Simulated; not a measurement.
# Magnetic state of CoTe2 (Mattagamite) from several starts, part 2 of 2

Wanted: the moments of CoTe2 (Mattagamite) and the energy of each order that was tried.

Plane-wave spin-polarised DFT; first run at PBE with U = 3.5 eV on Co d; each input names its own settings.

So far, largest site moment (μB): step 2 (start 1: ferro ++) 1.27; step 3 (order 2, typed as antiferro +−) 1.22.

The database entry behind the starting cell is an old determination (1938), so it need not match the best structure at ambient conditions.

### 4. Order 3, typed as antiferro q=(1/2,1/2,0) +−+−

Level of this step: PBE with U = 3.5 eV on Co d; plane-wave spin-polarised DFT, collinear, PAW, self-consistent single point; PAW set soft_1.

Wavevectors q are in fractions of the reciprocal vectors of the first cell as typed.

To compare like with like, the orbital state of the lowest run so far is carried over.

This order needs a doubled cell of 12 atoms.

input.yaml reads:

```yaml
crystal:
  lattice:
    - [10.602, 0.0, 0.0]
    - [5.301, 6.298, 0.0]
    - [0.0, 0.0, 3.882]
  atoms:
    - { symbol: Co, position: [0.0, 0.0, 0.0], spin: 3.0 }
    - { symbol: Co, position: [0.5, 0.0, 0.0], spin: -3.0 }
    - { symbol: Co, position: [0.0, 0.5, 0.5], spin: 3.0 }
    - { symbol: Co, position: [0.5, 0.5, 0.5], spin: -3.0 }
    - { symbol: Te, position: [0.93, 0.36, 0.0] }
    - { symbol: Te, position: [0.43, 0.36, 0.0] }
    - { symbol: Te, position: [0.71, 0.86, 0.5] }
    - { symbol: Te, position: [0.21, 0.86, 0.5] }
    - { symbol: Te, position: [0.07, 0.64, 0.0] }
    - { symbol: Te, position: [0.57, 0.64, 0.0] }
    - { symbol: Te, position: [0.29, 0.14, 0.5] }
    - { symbol: Te, position: [0.79, 0.14, 0.5] }
magnetization:
  spin_polarized: true
kpoints:
  mp_grid: { grid: [3, 6, 6] }
hamiltonian:
  xc: pbe
  hubbard:
    occupation_matrices:
      a0_more:
        matrix:
          - [0.9361, 0.0, 0.0, -0.0248, 0.0358]
          - [0.0, 0.9072, 0.0256, 0.0, 0.0]
          - [0.0, 0.0256, 0.9383, 0.0, 0.0]
          - [-0.0248, 0.0, 0.0, 0.937, 0.0243]
          - [0.0358, 0.0, 0.0, 0.0243, 0.9215]
      a0_less:
        matrix:
          - [0.8175, 0.0, 0.0, -0.1469, 0.2209]
          - [0.0, 0.4105, 0.2723, 0.0, 0.0]
          - [0.0, 0.2723, 0.7753, 0.0, 0.0]
          - [-0.1469, 0.0, 0.0, 0.7648, 0.2157]
          - [0.2209, 0.0, 0.0, 0.2157, 0.6089]
      a1_more:
        matrix:
          - [0.9361, 0.0, 0.0, -0.0248, -0.0358]
          - [0.0, 0.9072, -0.0256, 0.0, 0.0]
          - [0.0, -0.0256, 0.9383, 0.0, 0.0]
          - [-0.0248, 0.0, 0.0, 0.937, -0.0243]
          - [-0.0358, 0.0, 0.0, -0.0243, 0.9215]
      a1_less:
        matrix:
          - [0.8175, 0.0, 0.0, -0.1469, -0.2209]
          - [0.0, 0.4105, -0.2723, 0.0, 0.0]
          - [0.0, -0.2723, 0.7753, 0.0, 0.0]
          - [-0.1469, 0.0, 0.0, 0.7648, -0.2157]
          - [-0.2209, 0.0, 0.0, -0.2157, 0.6089]
    sites:
      - { site: 0, l: d, u_eff: 3.5, starting_ns: [{ spin: up, occupation_matrix: a0_more }, { spin: down, occupation_matrix: a0_less }] }
      - { site: 1, l: d, u_eff: 3.5, starting_ns: [{ spin: up, occupation_matrix: a0_less }, { spin: down, occupation_matrix: a0_more }] }
      - { site: 2, l: d, u_eff: 3.5, starting_ns: [{ spin: up, occupation_matrix: a1_more }, { spin: down, occupation_matrix: a1_less }] }
      - { site: 3, l: d, u_eff: 3.5, starting_ns: [{ spin: up, occupation_matrix: a1_less }, { spin: down, occupation_matrix: a1_more }] }
    projectors: ortho-atomic
  pseudopotentials: { kind: paw, paw: { folder: soft_1 } }
scf:
  occupations: { method: fermi_dirac, width: 0.05 }
  lower_state_search: "off"
checkpoint:
  write: ground.run
  compress: false
  write_wavefunctions: false
  write_every: 100000
```

Run with:

```
$ dft run input.yaml --threads 4 --pin off --max-ram 15360MiB --backend cpu --events-out ev --progress --plain --runs-dir out
```

Numbers of over 12 decimals in the logs are rounded to 6 here.

Output:

```text
[...]
Crystal: 12 atoms, lattice volume = 259.207 Å³
Basis set: ecut = 420 eV, 5101 PW (Γ)
Bands: 125, of which v1, the nominal top of the filled ones, is band 98 counted from 1 (97 counted from 0)
Symmetry: 4 space group operations
[...]
k-points: 40 of 108
[...]
Starting moments: Σ|m| = 12 μB on 4 of 12 sites
[...]
Free energy (F): -76338.571509 eV
[...]
Internal energy: -76338.517497 eV  (E = F + TS)
E sigma→0 (E₀):  -76338.544503 eV
Entropy (-TS):   -0.054012 eV (-4.501 meV/atom)
Fermi energy:    13.354560 eV
[...]
--- Specified on-site occupations, and those of the state reported ---
  electrons in the specified blocks: 32.0684 specified, 32.0840 found
[...]
Occupation matrices written to <dir>
[key lines of the parts left out:]
SCF converged after 20 iterations
Magnetization: 0.0000 μB (98.0000 up, 98.0000 down)
```

Run time: 45 s. Hardware: 4 threads of Arm Neoverse V1, shared host; peak memory 2.3 GiB; 2.9 min of CPU time.

Site moment by atom:

```tsv
atom	site moment (μB)
Co1	1.28
Co2	-1.28
Co3	1.14
Co4	-1.14
Te5	-0.06
Te6	0.06
Te7	0.02
Te8	-0.02
Te9	-0.06
Te10	0.06
Te11	0.02
Te12	-0.02
```

The run ends antiferromagnetic, with moments up to 1.28 μB, 38.1 meV an atom above the first run in free energy.

### 5. Order 4, typed as antiferro q=(1/2,1/2,1/2) +−+−

The density is converged from the given moments; the state reached depends on that start.

To compare like with like, the orbital state of the lowest run so far is carried over.

This order needs a doubled cell of 12 atoms.

This run holds the same structure in another cell (c 3.882 → 6.570 Å, α 90.0 → 58.7°, β 90.0 → 36.2°).

input.yaml, as its differences from that of step 4:

```diff
@@ -4,3 +4,3 @@
     - [5.301, 6.298, 0.0]
-    - [0.0, 0.0, 3.882]
+    - [5.301, 0.0, 3.882]
   atoms:
@@ -8,12 +8,12 @@
     - { symbol: Co, position: [0.5, 0.0, 0.0], spin: -3.0 }
-    - { symbol: Co, position: [0.0, 0.5, 0.5], spin: 3.0 }
-    - { symbol: Co, position: [0.5, 0.5, 0.5], spin: -3.0 }
+    - { symbol: Co, position: [0.75, 0.5, 0.5], spin: 3.0 }
+    - { symbol: Co, position: [0.25, 0.5, 0.5], spin: -3.0 }
     - { symbol: Te, position: [0.93, 0.36, 0.0] }
     - { symbol: Te, position: [0.43, 0.36, 0.0] }
-    - { symbol: Te, position: [0.71, 0.86, 0.5] }
-    - { symbol: Te, position: [0.21, 0.86, 0.5] }
+    - { symbol: Te, position: [0.46, 0.86, 0.5] }
+    - { symbol: Te, position: [0.96, 0.86, 0.5] }
     - { symbol: Te, position: [0.07, 0.64, 0.0] }
     - { symbol: Te, position: [0.57, 0.64, 0.0] }
-    - { symbol: Te, position: [0.29, 0.14, 0.5] }
-    - { symbol: Te, position: [0.79, 0.14, 0.5] }
+    - { symbol: Te, position: [0.04, 0.14, 0.5] }
+    - { symbol: Te, position: [0.54, 0.14, 0.5] }
 magnetization:
```

Output:

```text
[...]
Crystal: 12 atoms, lattice volume = 259.207 Å³
Basis set: ecut = 420 eV, 5085 PW (Γ)
Bands: 125, of which v1, the nominal top of the filled ones, is band 98 counted from 1 (97 counted from 0)
Symmetry: 4 space group operations
[...]
k-points: 32 of 108 (time reversal used)
[...]
Starting moments: Σ|m| = 12 μB on 4 of 12 sites
[...]
Free energy (F): -76338.613716 eV
[...]
Internal energy: -76338.574471 eV  (E = F + TS)
E sigma→0 (E₀):  -76338.594093 eV
Entropy (-TS):   -0.039246 eV (-3.270 meV/atom)
Fermi energy:    13.283670 eV
[...]
--- Specified on-site occupations, and those of the state reported ---
  electrons in the specified blocks: 32.0684 specified, 32.0814 found
[...]
Occupation matrices written to <dir>
[key lines of the parts left out:]
SCF converged after 16 iterations
Magnetization: 0.0000 μB (98.0000 up, 98.0000 down)
```

Wall time 51 s (4 threads); peak memory 1.9 GiB; 3.4 min of CPU time.

The run ends antiferromagnetic, with moments up to 1.25 μB, 34.6 meV an atom above the first run in free energy.

### 6. Start 5: antiferro q=(1/2,0,0) +−+−

A self-consistent run from these starting moments shows which magnetic state they lead to.

To compare like with like, the orbital state of the lowest run so far is carried over.

The cell is doubled to 12 atoms to hold this order.

This run holds the same structure in another cell (b 8.232 → 6.298 Å, c 6.570 → 3.882 Å, α 58.7 → 90.0°, β 36.2 → 90.0°, γ 49.9 → 90.0°).

input.yaml, as its differences from that of step 5:

```diff
@@ -3,4 +3,4 @@
     - [10.602, 0.0, 0.0]
-    - [5.301, 6.298, 0.0]
-    - [5.301, 0.0, 3.882]
+    - [0.0, 6.298, 0.0]
+    - [0.0, 0.0, 3.882]
   atoms:
@@ -8,12 +8,12 @@
     - { symbol: Co, position: [0.5, 0.0, 0.0], spin: -3.0 }
-    - { symbol: Co, position: [0.75, 0.5, 0.5], spin: 3.0 }
-    - { symbol: Co, position: [0.25, 0.5, 0.5], spin: -3.0 }
-    - { symbol: Te, position: [0.93, 0.36, 0.0] }
-    - { symbol: Te, position: [0.43, 0.36, 0.0] }
-    - { symbol: Te, position: [0.46, 0.86, 0.5] }
-    - { symbol: Te, position: [0.96, 0.86, 0.5] }
-    - { symbol: Te, position: [0.07, 0.64, 0.0] }
-    - { symbol: Te, position: [0.57, 0.64, 0.0] }
-    - { symbol: Te, position: [0.04, 0.14, 0.5] }
-    - { symbol: Te, position: [0.54, 0.14, 0.5] }
+    - { symbol: Co, position: [0.25, 0.5, 0.5], spin: 3.0 }
+    - { symbol: Co, position: [0.75, 0.5, 0.5], spin: -3.0 }
+    - { symbol: Te, position: [0.11, 0.36, 0.0] }
+    - { symbol: Te, position: [0.61, 0.36, 0.0] }
+    - { symbol: Te, position: [0.14, 0.86, 0.5] }
+    - { symbol: Te, position: [0.64, 0.86, 0.5] }
+    - { symbol: Te, position: [0.39, 0.64, 0.0] }
+    - { symbol: Te, position: [0.89, 0.64, 0.0] }
+    - { symbol: Te, position: [0.36, 0.14, 0.5] }
+    - { symbol: Te, position: [0.86, 0.14, 0.5] }
 magnetization:
```

Output:

```text
[...]
Crystal: 12 atoms, lattice volume = 259.207 Å³
Basis set: ecut = 420 eV, 5115 PW (Γ)
Bands: 125, of which v1, the nominal top of the filled ones, is band 98 counted from 1 (97 counted from 0)
Symmetry: 4 space group operations
[...]
k-points: 32 of 108 (time reversal used)
[...]
Starting moments: Σ|m| = 12 μB on 4 of 12 sites
[...]
Free energy (F): -76338.643903 eV
[...]
Internal energy: -76338.598796 eV  (E = F + TS)
E sigma→0 (E₀):  -76338.621350 eV
Entropy (-TS):   -0.045107 eV (-3.759 meV/atom)
Fermi energy:    13.383633 eV
[...]
--- Specified on-site occupations, and those of the state reported ---
  electrons in the specified blocks: 32.0684 specified, 32.0756 found
[...]
Occupation matrices written to <dir>
[key lines of the parts left out:]
SCF converged after 17 iterations
Magnetization: 0.0000 μB (98.0000 up, 98.0000 down)
```

It took 55 s on 4 threads; peak memory 1.9 GiB.

The run ends antiferromagnetic, with moments up to 1.22 μB, 32.1 meV an atom above the first run in free energy.

### 7. Run 6 (antiferro q=(1/2,0,1/2) +−+−)

To compare like with like, the orbital state of the lowest run so far is carried over.

This order needs a doubled cell of 12 atoms.

This run holds the same structure in another cell (c 3.882 → 6.570 Å, β 90.0 → 36.2°).

input.yaml, as its differences from that of step 6:

```diff
@@ -4,3 +4,3 @@
     - [0.0, 6.298, 0.0]
-    - [0.0, 0.0, 3.882]
+    - [5.301, 0.0, 3.882]
   atoms:
@@ -8,12 +8,12 @@
     - { symbol: Co, position: [0.5, 0.0, 0.0], spin: -3.0 }
-    - { symbol: Co, position: [0.25, 0.5, 0.5], spin: 3.0 }
-    - { symbol: Co, position: [0.75, 0.5, 0.5], spin: -3.0 }
+    - { symbol: Co, position: [0.0, 0.5, 0.5], spin: 3.0 }
+    - { symbol: Co, position: [0.5, 0.5, 0.5], spin: -3.0 }
     - { symbol: Te, position: [0.11, 0.36, 0.0] }
     - { symbol: Te, position: [0.61, 0.36, 0.0] }
-    - { symbol: Te, position: [0.14, 0.86, 0.5] }
-    - { symbol: Te, position: [0.64, 0.86, 0.5] }
+    - { symbol: Te, position: [0.89, 0.86, 0.5] }
+    - { symbol: Te, position: [0.39, 0.86, 0.5] }
     - { symbol: Te, position: [0.39, 0.64, 0.0] }
     - { symbol: Te, position: [0.89, 0.64, 0.0] }
-    - { symbol: Te, position: [0.36, 0.14, 0.5] }
-    - { symbol: Te, position: [0.86, 0.14, 0.5] }
+    - { symbol: Te, position: [0.11, 0.14, 0.5] }
+    - { symbol: Te, position: [0.61, 0.14, 0.5] }
 magnetization:
```

Output:

```text
[...]
Crystal: 12 atoms, lattice volume = 259.207 Å³
Basis set: ecut = 420 eV, 5069 PW (Γ)
Bands: 125, of which v1, the nominal top of the filled ones, is band 98 counted from 1 (97 counted from 0)
Symmetry: 4 space group operations
[...]
k-points: 40 of 108
[...]
Starting moments: Σ|m| = 12 μB on 4 of 12 sites
[...]
Free energy (F): -76338.543010 eV
[...]
Internal energy: -76338.498209 eV  (E = F + TS)
E sigma→0 (E₀):  -76338.520610 eV
Entropy (-TS):   -0.044801 eV (-3.733 meV/atom)
Fermi energy:    13.405250 eV
[...]
--- Specified on-site occupations, and those of the state reported ---
  electrons in the specified blocks: 32.0684 specified, 32.0748 found
[...]
Occupation matrices written to <dir>
[key lines of the parts left out:]
SCF converged after 17 iterations
Magnetization: 0.0000 μB (98.0000 up, 98.0000 down)
```

The job ended after 41 s (4 threads; peak memory 2.3 GiB; 2.7 min of CPU time).

The run ends antiferromagnetic, with moments up to 1.26 μB, 40.5 meV an atom above the first run in free energy.

### 8. The states side by side

Lowest of the starts tried; no proof of the ground state. Ranking, by row:

```tsv
typed order	final state	order kept	energy over the lowest (meV an atom)	energy (meV a magnetic atom)	largest moment (μB)	net moment (μB a cell)	atoms
ferro ++	ferromagnetic	yes	0	0	1.265	2.001	6
antiferro q=(1/2,0,0) +-+-	antiferromagnetic	yes	32.08	96.24	1.222	0	12
antiferro q=(1/2,1/2,1/2) +-+-	antiferromagnetic	yes	34.6	103.8	1.247	0	12
antiferro q=(1/2,1/2,0) +-+-	antiferromagnetic	yes	38.11	114.3	1.28	0	12
antiferro q=(1/2,0,1/2) +-+-	antiferromagnetic	yes	40.49	121.5	1.258	0	12
antiferro +-	antiferromagnetic	yes	47.08	141.3	1.221	0	6
```

### 9. Do the couplings give these energies?

Couplings from a run on the lowest state (constrained moments), for some of the shells:

```tsv
pair	distance (Å)	mean J (meV)	range within the shell (meV)
Co–Co	3.88	6.05	0
Co–Co	4.55	6.31	0
Co–Co	5.30	0.436	0
Co–Co	6.30	0.509	0
Co–Co	6.57	1.67	0
Co–Co	7.13	0.359	0
Co–Co	7.40	1.67	0
Co–Co	7.76	3.19	0
Co–Co	8.23	1.11	2.1
```

With E = −Σ J e·e over ordered pairs, summed pair by pair out to 11.41 Å, the orders cost (meV a magnetic atom):

```tsv
typed order	self-consistent	from the couplings
ferro ++	0.0	0.0
antiferro q=(1/2,0,0) +-+-	96.2	81.5
antiferro q=(1/2,1/2,1/2) +-+-	103.8	86.0
antiferro q=(1/2,1/2,0) +-+-	114.3	85.9
antiferro q=(1/2,0,1/2) +-+-	121.5	102.8
antiferro +-	141.3	110.7
```

### 10. What came out

```json
{
  "lowest state found": "ferromagnetic (typed ferro ++)",
  "largest site moment in that state": "1.27 μB",
  "net moment a cell in that state": "2 μB",
  "next state": "antiferromagnetic, 96.2 meV a magnetic atom higher"
}
```

**Reading.** Of the runs that finished, the ferromagnetic state from the start «ferro ++» lies lowest, with moments up to 1.27 μB, 96 meV a magnetic atom below the next, an antiferromagnetic state. The couplings rank the orders otherwise than the self-consistent runs; why was not tested.

To bear in mind: Only free energies at a smearing of 0.05 eV are compared; with states at the Fermi level the differences shift at zero width. Only the starts of this study were tried, which is no proof of the ground state: further patterns and wavevectors are not in the ranking. The cell is a database entry; whether it is the phase that this substance takes at low temperature was not checked, so the results belong to this structure alone. This state has no gap, for one spin at least. Whether the real crystal is a metal was not checked: correlation or a distortion that this level or cell lacks can open a gap in such compounds, and a U can create order in a metal.

[Logs and program files are shortened in this print: banners, set-up blocks, solver, clock and traceback lines can be left out without a mark of their own.]

[Logs are printed without paths, hosts, clocks, repeated set-up lines and the standing remarks that a program may print on its own settings, such as how far it seeks lower states.]

[Hosts, paths, dates, database ids (printed as entryN), source tags and the programs' standing remarks are cut or masked in the printed files.]

[Where a cell is said to come from a database of computed structures, the database is the Materials Project.]
